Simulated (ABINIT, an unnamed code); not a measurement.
# LiH (Fm-3m): Raman and infrared activity, part 2 of 2

Which lines does LiH (Fm-3m) show in Raman and infrared spectra?

ABINIT 10.8.3; DFT LDA, scalar-relativistic, plane waves, PseudoDojo norm-conserving pseudopotentials.

So far. Step 3 (Ground state): The cell stands at -0.49 GPa: the relaxation ran with a smoothed cutoff and on another k mesh. Step 5 (Zone-centre response): The acoustic modes at Γ come out as far as 0.4 cm⁻¹ from zero, where they should vanish, a small numerical error; the Born charges miss their sum rule by 0.0087 e, which is good. The relaxed cell has a = 3.910 Å (conventional setting).

The database entry behind the starting cell differs from later determinations by our own check (the deuteride, about 0.2 % short), so it need not match the best structure at ambient conditions.

## (6) Modes with the sum rule

anaddb reads the merged derivatives, imposes the acoustic sum rule and charge neutrality, and adds the LO-TO term along chosen directions.

anaddb.abi

```
ddb_filepath "gamma_DDB"
output_file "anaddb.abo"
outdata_prefix "anaddb"
asr 1
chneut 1
enunit 2
eivec 1
nph1l 1
qph1l 0.0 0.0 0.0 1.0
dieflag 1
nph2l 3
qph2l 
    1.0 0.0 0.0 0.0
    0.0 0.0 1.0 0.0
    1.0 1.0 1.0 0.0
nlflag 1
ramansr 1
alphon 1
prtmbm 1
```

mrgddb.in

```
gamma_DDB
merged
3
dfpt_gammao_DS2_DDB
dfpt_gammao_DS3_DDB
gso_DDB
```

Command:

```sh
$ mrgddb < mrgddb.in > mrgddb.log
$ OMP_NUM_THREADS=1 anaddb anaddb.abi > anaddb.log
```

anaddb.abo, the main output file:

```text
[banners, grids, parts of the stress and lines that vanish by symmetry left out]
-outvars_anaddb: echo values of input variables ----------------------

 Flags :
[...]
Dielectric Tensor and Effective Charges
[...]
Effective charge tensors after
[...]
1          1       -0.000000000       -0.000000000       -0.000000000
[...]
1          2       -0.000000000       -0.000000000       -0.000000000
[...]
1          3       -0.000000000       -0.000000000       -0.000000000
[...]
2          1       -0.000000000       -0.000000000       -0.000000000
[...]
2          2       -0.000000000       -0.000000000       -0.000000000
[...]
2          3       -0.000000000       -0.000000000       -0.000000000
[...]
Phonon wavevector (reduced coordinates) :  0.00000  0.00000  0.00000
 Phonon energies in Hartree :
[...]
Phonon energies in meV     :
-  0.000000E+00  0.000000E+00  0.000000E+00  8.034545E+01  8.034545E+01
-  8.034545E+01
 Phonon frequencies in cm-1    :
-  0.000000E+00  0.000000E+00  0.000000E+00  6.480298E+02  6.480298E+02
-  6.480298E+02
 Phonon frequencies in Thz     :
-  0.000000E+00  0.000000E+00  0.000000E+00  1.942744E+01  1.942744E+01
-  1.942744E+01
 Phonon energies in Kelvin  :
-  0.000000E+00  0.000000E+00  0.000000E+00  9.323703E+02  9.323703E+02
-  9.323703E+02
[...]
-  1  0.00000000E+00  2.34306334E-07  8.30740538E-03
-     0.00000000E+00  0.00000000E+00  0.00000000E+00
-  2  0.00000000E+00  2.34306063E-07  8.30739576E-03
-     0.00000000E+00  0.00000000E+00  0.00000000E+00
[...]
-  1  0.00000000E+00 -8.30740537E-03  2.34306334E-07
-     0.00000000E+00  0.00000000E+00  0.00000000E+00
-  2  0.00000000E+00 -8.30739576E-03  2.34306063E-07
-     0.00000000E+00  0.00000000E+00  0.00000000E+00
[...]
-  1  8.30740538E-03  0.00000000E+00  0.00000000E+00
-     0.00000000E+00  0.00000000E+00  0.00000000E+00
-  2  8.30739577E-03  0.00000000E+00  0.00000000E+00
-     0.00000000E+00  0.00000000E+00  0.00000000E+00
[...]
-  1  2.73173341E-07  1.74765766E-07  3.16571065E-03
-     0.00000000E+00  0.00000000E+00  0.00000000E+00
-  2 -1.88116193E-06 -1.20349484E-06 -2.18001300E-02
-     0.00000000E+00  0.00000000E+00  0.00000000E+00
[...]
-  1  1.94837137E-07  3.16571065E-03 -1.74782579E-07
-     0.00000000E+00  0.00000000E+00  0.00000000E+00
-  2 -1.34171293E-06 -2.18001300E-02  1.20361062E-06
-     0.00000000E+00  0.00000000E+00  0.00000000E+00
[...]
-  1  3.16571064E-03 -1.94852218E-07 -2.73162584E-07
-     0.00000000E+00  0.00000000E+00  0.00000000E+00
-  2 -2.18001300E-02  1.34181679E-06  1.88108785E-06
-     0.00000000E+00  0.00000000E+00  0.00000000E+00
[...]
-     1         -0.000000    -0.000000     0.000001     0.000001
-     2         -0.000000    -0.000001     0.000000     0.000001
-     3          0.000001     0.000000    -0.000000     0.000001
-     4         -0.000000    -0.000000     1.148856     1.148856
-     5          0.000000     1.148856    -0.000000     1.148856
-     6          1.148856     0.000000     0.000000     1.148856
[...]
-   1     Real    0.0000E+00  0.0000E+00  0.0000E+00  0.0000E+00  0.0000E+00  0.0000E+00  0.0000E+00
[...]
-   2     Real    0.0000E+00  0.0000E+00  0.0000E+00  0.0000E+00  0.0000E+00  0.0000E+00  0.0000E+00
[...]
-   3     Real    0.0000E+00  0.0000E+00  0.0000E+00  0.0000E+00  0.0000E+00  0.0000E+00  0.0000E+00
[...]
-   4     Real    0.0000E+00  0.0000E+00  6.4049E-04  0.0000E+00  0.0000E+00  0.0000E+00  6.4049E-04
[...]
-   5     Real    0.0000E+00  6.4049E-04  0.0000E+00  0.0000E+00  0.0000E+00  0.0000E+00  6.4049E-04
[...]
-   6     Real    6.4049E-04  0.0000E+00  0.0000E+00  0.0000E+00  0.0000E+00  0.0000E+00  6.4049E-04
[...]
-         0.000000000       0.000000000       0.000000000
-         0.000000000       0.000000000       0.000000000
[...]
Phonon at Gamma, with non-analyticity in the
[...]
Phonon energies in Hartree :
[...]
Phonon energies in meV     :
-  0.000000E+00  0.000000E+00  0.000000E+00  8.034545E+01  8.034545E+01
-  1.369726E+02
 Phonon frequencies in cm-1    :
-  0.000000E+00  0.000000E+00  0.000000E+00  6.480298E+02  6.480298E+02
-  1.104759E+03
 Phonon frequencies in Thz     :
-  0.000000E+00  0.000000E+00  0.000000E+00  1.942744E+01  1.942744E+01
-  3.311983E+01
 Phonon energies in Kelvin  :
-  0.000000E+00  0.000000E+00  0.000000E+00  9.323703E+02  9.323703E+02
-  1.589501E+03
[...]
-  1  0.00000000E+00  2.35251683E-07  8.30740538E-03
[...]
-  2  0.00000000E+00  2.35251411E-07  8.30739576E-03
[...]
Phonon at Gamma, with non-analyticity in the
[...]
Phonon energies in Hartree :
[...]
Phonon energies in meV     :
-  0.000000E+00  0.000000E+00  0.000000E+00  8.034545E+01  8.034545E+01
-  1.369726E+02
 Phonon frequencies in cm-1    :
-  0.000000E+00  0.000000E+00  0.000000E+00  6.480298E+02  6.480298E+02
-  1.104759E+03
 Phonon frequencies in Thz     :
-  0.000000E+00  0.000000E+00  0.000000E+00  1.942744E+01  1.942744E+01
-  3.311983E+01
 Phonon energies in Kelvin  :
-  0.000000E+00  0.000000E+00  0.000000E+00  9.323703E+02  9.323703E+02
-  1.589501E+03
[...]
Phonon at Gamma, with non-analyticity in the
[...]
Phonon energies in Hartree :
[...]
Phonon energies in meV     :
-  0.000000E+00  0.000000E+00  0.000000E+00  8.034545E+01  8.034545E+01
-  1.369726E+02
 Phonon frequencies in cm-1    :
-  0.000000E+00  0.000000E+00  0.000000E+00  6.480298E+02  6.480298E+02
-  1.104759E+03
 Phonon frequencies in Thz     :
-  0.000000E+00  0.000000E+00  0.000000E+00  1.942744E+01  1.942744E+01
-  3.311983E+01
 Phonon energies in Kelvin  :
-  0.000000E+00  0.000000E+00  0.000000E+00  9.323703E+02  9.323703E+02
-  1.589501E+03
[...]
-  1  4.85297395E-04 -8.20877510E-03 -1.18045622E-03
[...]
-  2  4.85294581E-04 -8.20876785E-03 -1.18045710E-03
[...]
-  1  8.28882628E-03  4.41623334E-04  3.36610527E-04
[...]
-  2  8.28881898E-03  4.41625117E-04  3.36612432E-04
[...]
-  1  5.95370247E-04  1.88061988E-03 -2.47599013E-03
[...]
-  2 -4.09991633E-03 -1.29505702E-02  1.70504865E-02
[...]
-  1  2.51528996E-03 -1.77325074E-03 -7.42039223E-04
[...]
-  2 -1.73211182E-02  1.22111908E-02  5.10992738E-03
[...]
-         0.000000000       0.000000000       0.000000000
-         0.000000000       0.000000000       0.000000000
[...]
-         0.000000000       0.000000000       0.000000000
-         0.000000000       0.000000000       0.000000000
-         0.000000000       0.000000000       0.000000000
[...]
-         0.000000000       0.000000000       0.000000000
-         0.000000000       0.000000000       0.000000000
-         0.000000000       0.000000000       0.000000000
[...]
Direction                     Dielectric constant
[...]
0.00000   0.00000   1.00000     13.95621894
   1.00000   1.00000   1.00000     13.95621894
-
```

Numbers from this step:

```
mean static dielectric constant      : 13.96
highest mode moved by the LO-TO term : 1105 cm⁻¹
```

No LO-TO term; unit eigenvectors of the mass-weighted matrix, from anaddb's displacements. The modes at Γ (shares of kinetic energy by element, %):

```tsv
mode	frequency (cm⁻¹)	symmetry	Li %	H %
1	0.0	acoustic	87	13
2	0.0	acoustic	87	13
3	0.0	acoustic	87	13
4	648.0	T1u	13	87
5	648.0	T1u	13	87
6	648.0	T1u	13	87
```

Displacements in mode 5 (648.0 cm⁻¹), the largest set to 1:
```
Li1  0.00  0.15  0.00
H2   0.00 -1.00  0.00
```

Trace of the oscillator strength, degenerate modes summed. Lines of the infrared spectrum (strongest = 100):

```tsv
position (cm⁻¹)	lines merged	IR intensity, relative
648	3	100
```

Static dielectric tensor (ions relaxed, fixed cell):

```
13.96  0.00  0.00
 0.00 13.96  0.00
 0.00  0.00 13.96
```

The rule moves no optical mode by more than 0.1 cm⁻¹.

## (7) A second program

The same cell, potentials and cutoff go through another code, on another k mesh. Its k mesh is centred on Γ.

This step: DFT LDA, scalar-relativistic, plane waves, PseudoDojo norm-conserving pseudopotentials (unnamed code).

input.yaml

```yaml
crystal:
  lattice:
    - [0.0, 1.9550192617, 1.9550192617]
    - [1.9550192617, 0.0, 1.9550192617]
    - [1.9550192617, 1.9550192617, 0.0]
  atoms:
    - { symbol: Li, position: [0.0, 0.0, 0.0] }
    - { symbol: H, position: [0.5, 0.5, 0.5] }
kpoints:
  mp_grid: { grid: [12, 12, 12] }
hamiltonian:
  xc: lda
  pseudopotentials: { kind: nc, accuracy: standard }
scf:
  occupations: { method: fixed }
output:
  eigenvalues: true
basis:
  ecutwfc: 897.976
phonons:
  method: dfpt
  dielectric: true
  rigid_motions: translations
  raman: true
```

Command:

```sh
$ dft run input.yaml --threads 2 --pin off --max-ram 4096MiB --backend cpu --events-out ev --progress --plain --runs-dir out
```

What it wrote:

```text
Warning: basis.ecutwfc = 897.976 eV is below the records' recommended 1006.821291 eV, and the density's cutoff is lower with it unless basis.ecutrho_ratio is high enough to keep the records' density cutoff: compare with a run at a higher cutoff
Engine: dft, aarch64-unknown-linux-gnu
Pseudopotentials: kind: nc
Pseudopotential: Li, nc, valence charge 3, recommended cutoff 1006.821291 eV (normal), Li.nc.paw (PseudoDojo's, or run here from an input of PseudoDojo's; its table is named by hamiltonian.pseudopotentials.accuracy)
Pseudopotential: H, nc, valence charge 1, recommended cutoff 1006.821291 eV (normal), H.nc.paw (PseudoDojo's, or run here from an input of PseudoDojo's; its table is named by hamiltonian.pseudopotentials.accuracy)
Functional definition: SPW92
  exchange = slater_x
  correlation = pw_c
Crystal: 2 atoms, lattice volume = 14.945 Å³
Basis set: ecut = 897.976 eV, 941 PW (Γ), exchange–correlation on 60×60×60 points (8 copies of the dense FFT grid, shifted against one another)
Bands: 6, of which v1, the nominal top of the filled ones, is band 2 counted from 1 (1 counted from 0)
Symmetry: 48 space group operations
k-points: 163 of 1728 (irreducible under 8 space group operations, time reversal used)
Non-local potential: Li, projectors of the file, l = 0: 2, l = 1: 2
Non-local potential: H, projectors of the file, l = 0: 2, l = 1: 1
Initial density: superposition of atomic densities (chi_scale 0.1, normalization cell, long waves kept (reshape's long-wave potential 0.00 eV rms))
Initial wavefunctions: pseudopotential atomic-orbital guess
Functional: x = slater, c = lda
SCF iter   1: F=—  HF=-210.391678 eV  |F-HF|=—  |Δ(HF+E_count)|=         —  Δρ=6.36e-2  dr2=5.18e-1  ethr=3.10e-3  ⟨swp⟩=4.0  Hψ=7785  notcnv=0  defer=32
preconditioner: auto → none  [insulator: Δε(μ)=3.338 eV  Ē_g=15.033 eV  n_scr=0 (ndim 8)  ℏωp=13.6 eV  f_vac=0.000  ε∞_Penn≈1.8]
SCF iter   2: F=—  HF=-210.222100 eV  |F-HF|=—  |Δ(HF+E_count)|=   1.70e-1  Δρ=1.91e-2  dr2=5.07e-2  ethr=3.10e-3  ⟨swp⟩=1.9  Hψ=2557  notcnv=0  defer=291
SCF iter   3: F=—  HF=-210.204879 eV  |F-HF|=—  |Δ(HF+E_count)|=   1.72e-2  Δρ=1.49e-3  dr2=1.08e-4  ethr=1.27e-3  ⟨swp⟩=2.4  Hψ=1358  notcnv=0  defer=285
SCF iter   4: F=—  HF=-210.204947 eV  |F-HF|=—  |Δ(HF+E_count)|=   6.81e-5  Δρ=8.74e-5  dr2=1.11e-6  ethr=2.70e-6  ⟨swp⟩=2.1  Hψ=1417  notcnv=0  defer=312
SCF iter   5: F=—  HF=-210.204948 eV  |F-HF|=—  |Δ(HF+E_count)|=   6.46e-7  Δρ=1.37e-6  dr2=1.07e-10  ethr=2.78e-8  ⟨swp⟩=1.9  Hψ=1125  notcnv=0  defer=11
SCF iter   6: F=-210.204948 eV  HF=-210.204948 eV  |F-HF|=6.82e-13  |Δ(HF+E_count)|=  3.32e-10  Δρ=1.96e-7  dr2=1.54e-12  ethr=2.50e-12  ⟨swp⟩=6.9  Hψ=4890  notcnv=0
SCF 1 converged in 6 iterations: F = -210.204948 eV  dr2 = 1.54e-12
NSCF: frozen V_eff on 1 k-points
DFPT response loops at Γ: preconditioner auto → none (the input reference at scf.mixing.eps_inf says where Resta's filter doesn't serve); β = 0.50; Broyden in place of MSR1
── the response to a field inside a basis, on 14×14×14 k-points: an SCF that follows is theirs, and a resumed run solves both again ──
Bands: 3, of which v1, the nominal top of the filled ones, is band 2 counted from 1 (1 counted from 0)
k-points: 280
Initial density: handed on by an earlier stage of this run
Initial wavefunctions: pseudopotential atomic-orbital guess (no wavefunctions were taken with the density)
Eigensolver: Dense (280 Hₖ)
SCF iter   1: F=—  HF=-210.206441 eV  |F-HF|=—  |Δ(HF+E_count)|=         —  Δρ=4.83e-4  dr2=2.70e-6  ethr=1.00e-1
preconditioner: auto → none  [insulator: Δε(μ)=2.584 eV  Ē_g=9.306 eV  n_scr=0 (ndim 8)  ℏωp=13.6 eV  f_vac=0.000  ε∞_Penn≈3.1]
SCF iter   2: F=—  HF=-210.206441 eV  |F-HF|=—  |Δ(HF+E_count)|=   6.34e-8  Δρ=2.28e-4  dr2=5.69e-7  ethr=6.76e-8
SCF iter   3: F=—  HF=-210.206441 eV  |F-HF|=—  |Δ(HF+E_count)|=   1.03e-7  Δρ=7.90e-6  dr2=9.28e-10  ethr=1.42e-8
SCF iter   4: F=-210.206441 eV  HF=-210.206441 eV  |F-HF|=3.98e-13  |Δ(HF+E_count)|=  6.31e-10  Δρ=1.53e-7  dr2=1.20e-12  ethr=2.32e-11
SCF 1 converged in 4 iterations: F = -210.206441 eV  dr2 = 1.20e-12
DFPT response loops at Γ: mixed as the last ones told, above
DFPT response loops at Γ: mixed as the last ones told, above
WARN: field response: ε∞ stands inside a basis, on 14×14×14 points; the force constants stand on the 12×12×12 k-mesh, whose period is 13.92 times the interband length at k = (0.0000, -0.5000, -0.5000), direct gap 2.545 eV, under 14: take them and everything formed from them as unconverged, and compare with a denser kpoints.mp_grid
SCF converged after 6 iterations
Free energy (F): -210.204948 eV
Harris-Foulkes:  -210.204948 eV  (|F-HF|=6.82e-13)
Internal energy: -210.204948 eV  (E = F + TS)
E sigma→0 (E₀):  -210.204948 eV
Fermi energy:    1.037909 eV
--- Per-component energies (eV) ---
  E_band       = -87.760236
  E_kinetic    = 155.544375
  E_local      = -133.792586  (includes V_loc(G=0)·N_el)
  E_nonlocal   = -124.704470
  E_hartree    = 42.551424
  E_xc         = -53.339873
  E_vxc        = -69.910394  (∫ρ·V_xc dr)
  E_ewald      = -96.463818
  E_smearing   = -0.000000  (= −TS)
  E_closure    = 0.000000  (closes the sum)
  Σ components = -210.204948   (vs F -210.204948, Δ=0.00e0)
--- Band table (eV; the first three rows and the last of 163) ---
  k-point 0: bands = ["-42.3606", "-4.7987", "18.1589", "19.2021", "19.2021", "19.2021"]
  k-point 1: bands = ["-42.3556", "-4.6749", "16.7540", "18.7025", "18.9037", "18.9037"]
  k-point 2: bands = ["-42.3430", "-4.3097", "13.8497", "17.7243", "18.3406", "18.3406"]
  k-point 162: bands = ["-42.2697", "0.7368", "5.9852", "5.9852", "13.1587", "19.0966"]
--- Phonons (Γ-DFPT): 2 representative perturbations + reference, on 163 of 1728 k-points (Σ response iterations 6) ---
  k mesh reduced under 8 symmetry operations, with k and −k counted as one. Each operation leaves every solved perturbation unchanged. A smaller set is not considered because the run solves the response to a homogeneous field
  ASR residual: 1.056e-4 → 0.000e0 eV/Å²; symmetrization residual: 3.295e-7 eV/Å²
  ASR residual per site (eV/Å²): 1.06e-4 5.63e-5
  Γ frequencies (cm⁻¹): 0.00 0.00 0.00 646.93 646.93 646.93
  ε∞ (high-frequency dielectric tensor):
        4.981518    -0.000000     0.000000
       -0.000000     4.981518    -0.000000
        0.000000    -0.000000     4.981518
  ε⁰ (static dielectric tensor: ions relaxed, cell fixed):
       14.384835    -0.000000     0.000000
       -0.000000    14.384835    -0.000000
        0.000000    -0.000000    14.384835
  ε⁰ − ε∞ (ionic part):
        9.403318    -0.000000    -0.000000
       -0.000000     9.403318    -0.000000
       -0.000000    -0.000000     9.403318
  softest optical mode at Γ: 646.93 cm⁻¹; the repairs (sum rule, projections) moved no ω² at Γ by more than (3.97 cm⁻¹)²
  Born effective charges Z* (e; rows j = field, columns β = displacement):
    site 0:
         1.02568    0.00000   -0.00000
        -0.00000    1.02568    0.00000
        -0.00000   -0.00000    1.02568
    site 1:
        -1.02568   -0.00000    0.00000
         0.00000   -1.02568   -0.00000
         0.00000    0.00000   -1.02568
  Z* charge neutrality: 3.412e-5 e pre-enforcement
  solved inside a basis spanned on kpoints, on 14×14×14 k-points transformed towards the longest dipole: ε∞ is read to err by 2.0e-2, Z* by 1.0e-2 e (field_mesh: kpoints solves on kpoints); Z* is corrected for what the basis lacks
  Raman tensors (in the event stream and the table raman_tensors.tsv): an entry may err by 3.3e-4 Å², one of the second-order susceptibility by 2.1e-19 pm/V (basis, points and sum rule); their sum over the sites missed zero by 9.176e-22 Å² ahead of its enforcement
  optical modes at Γ without the LO–TO term, one row a degenerate level:
      ω (cm⁻¹)  modes    IR ((D/Å)²/amu)  static Raman (Å⁴/amu)  depolarisation
        646.93      3            82.7268                 0.0000               —
  optical modes at Γ + LO–TO along q̂ = [1.0000, 0.0000, 0.0000]:
      ω (cm⁻¹)  modes    IR ((D/Å)²/amu)  static Raman (Å⁴/amu)  depolarisation
        646.93      2            55.1512                 0.0000               —
       1099.34      1            27.5756                 0.0000               —
  optical modes at Γ + LO–TO along q̂ = [0.0000, 1.0000, 0.0000]:
      ω (cm⁻¹)  modes    IR ((D/Å)²/amu)  static Raman (Å⁴/amu)  depolarisation
        646.93      2            55.1512                 0.0000               —
       1099.34      1            27.5756                 0.0000               —
  optical modes at Γ + LO–TO along q̂ = [0.0000, 0.0000, 1.0000]:
      ω (cm⁻¹)  modes    IR ((D/Å)²/amu)  static Raman (Å⁴/amu)  depolarisation
        646.93      2            55.1512                 0.0000               —
       1099.34      1            27.5756                 0.0000               —
```

Elapsed: 65 s, on 2 threads; peak memory 0.52 GiB; 2.1 min of CPU time.

Read from the output:

| Property | Result |
| --- | --- |
| sum-rule residual before enforcement | 1.06e-4 eV/Å² |
| miss of the charge sum rule | 3.41e-5 e |
| estimated error of the dielectric tensor | 0.01971 |
| estimated error of the Born charges | 0.009971 e |
| highest optical zone-centre mode (no LO-TO term) | 646.9 cm⁻¹ |
| lowest optical zone-centre mode | 646.9 cm⁻¹ |
| mean high-frequency dielectric constant | 4.981 |
| largest Born charge in size (third of the trace) | 1.026 e |
| mean static dielectric constant | 14.38 |
| highest mode moved by the LO-TO term | 1099 cm⁻¹ |

Transverse modes. Infrared lines, with heights relative to the strongest:

```tsv
position (cm⁻¹)	label	IR intensity ((D/Å)²/amu), degenerate modes summed, relative
647	T1u	100
```

The log warns that the force constants on this k mesh are to be taken as unconverged.

## (8) Side by side: ABINIT PseudoDojo and the unnamed code, PseudoDojo

Numbers from this step:

| Quantity | Value |
| --- | --- |
| root-mean-square difference | 1.1 cm⁻¹ |
| largest difference | 1.1 cm⁻¹ |

Frequencies side by side, by row:

```tsv
q (reciprocal lattice)	mode	ABINIT PseudoDojo (cm⁻¹)	unnamed code, PseudoDojo (cm⁻¹)
0 0 0	1	0	0
0 0 0	2	0	0
0 0 0	3	0	0
0 0 0	4	648	646.9
0 0 0	5	648	646.9
0 0 0	6	648	646.9
```

The two runs side by side. Further quantities:

```tsv
quantity	ABINIT PseudoDojo	unnamed code, PseudoDojo
mean ε∞	4.802	4.981
largest Born charge in size (e; the first before, the second after the charge sum rule)	1.018	1.026
summed IR intensity ((D/Å)²/amu)	80.81	82.73
summed Raman activity (Å⁴/amu)	0	0
```

At the zone centre the largest difference (acoustic modes at Γ apart) is 0.2 % of the highest mode; ε∞ differs by 3.6 %.

## (9) Outcome

```
space group after relaxation                                           : Fm-3m
volume per atom                                                        : 7.47 Å³
highest optical zone-centre mode (no LO-TO term)                       : 648.0 cm⁻¹
highest mode moved by the LO-TO term                                   : 1105 cm⁻¹
mean high-frequency dielectric constant                                : 4.80
largest Born charge in size (third of the trace)                       : 1.02 e
mean static dielectric constant                                        : 14.0
imaginary optical modes at the zone centre (no q mesh in this session) : none
largest difference from the unnamed code, PseudoDojo                             : 1.1 cm⁻¹
```

**Reading.** No mode is Raman active in this structure; the strongest infrared line lies at 648 cm⁻¹. At the LDA level the optical modes of LiH (Fm-3m) at the zone centre (no LO-TO term) lie at 648 cm⁻¹. The base run prints -0.49 GPa, mostly the error of a finite basis; the relaxation, with a smoothed cutoff, had brought the cell to rest. Along the directions run, the highest mode that the macroscopic field moves lies at 1105 cm⁻¹. Lattice motion raises the mean dielectric constant from 4.802 to 13.96. The Lyddane-Sachs-Teller relation holds: (ωLO/ωTO)² is 2.91 and ε₀/ε∞ is 2.91. ABINIT PseudoDojo and the unnamed code, PseudoDojo differ by 1.1 cm⁻¹ in the root mean square and by 1.1 cm⁻¹ at most, 0.2 % of the highest mode compared (acoustic modes at Γ left out). The highest LO mode, which hangs on the field response, is 1105 against 1099 cm⁻¹. These are harmonic frequencies at zero temperature: anharmonic shifts and linewidths and thermal expansion are left out. The unnamed code warns that the cutoff lies 11 % under the one recommended for these files; agreement at one cutoff is not convergence. The unnamed code's log warns that force constants on this k mesh are to be taken as unconverged.

[Host names and launcher messages were left out of these logs when they were recorded.]

[Logs are printed without paths, hosts, clocks, repeated set-up lines and the standing remarks that a program may print on its own settings, such as how far it seeks lower states.]

[Hosts, paths, dates, database ids (printed as entryN), source tags and the programs' standing remarks are cut or masked in the printed files.]
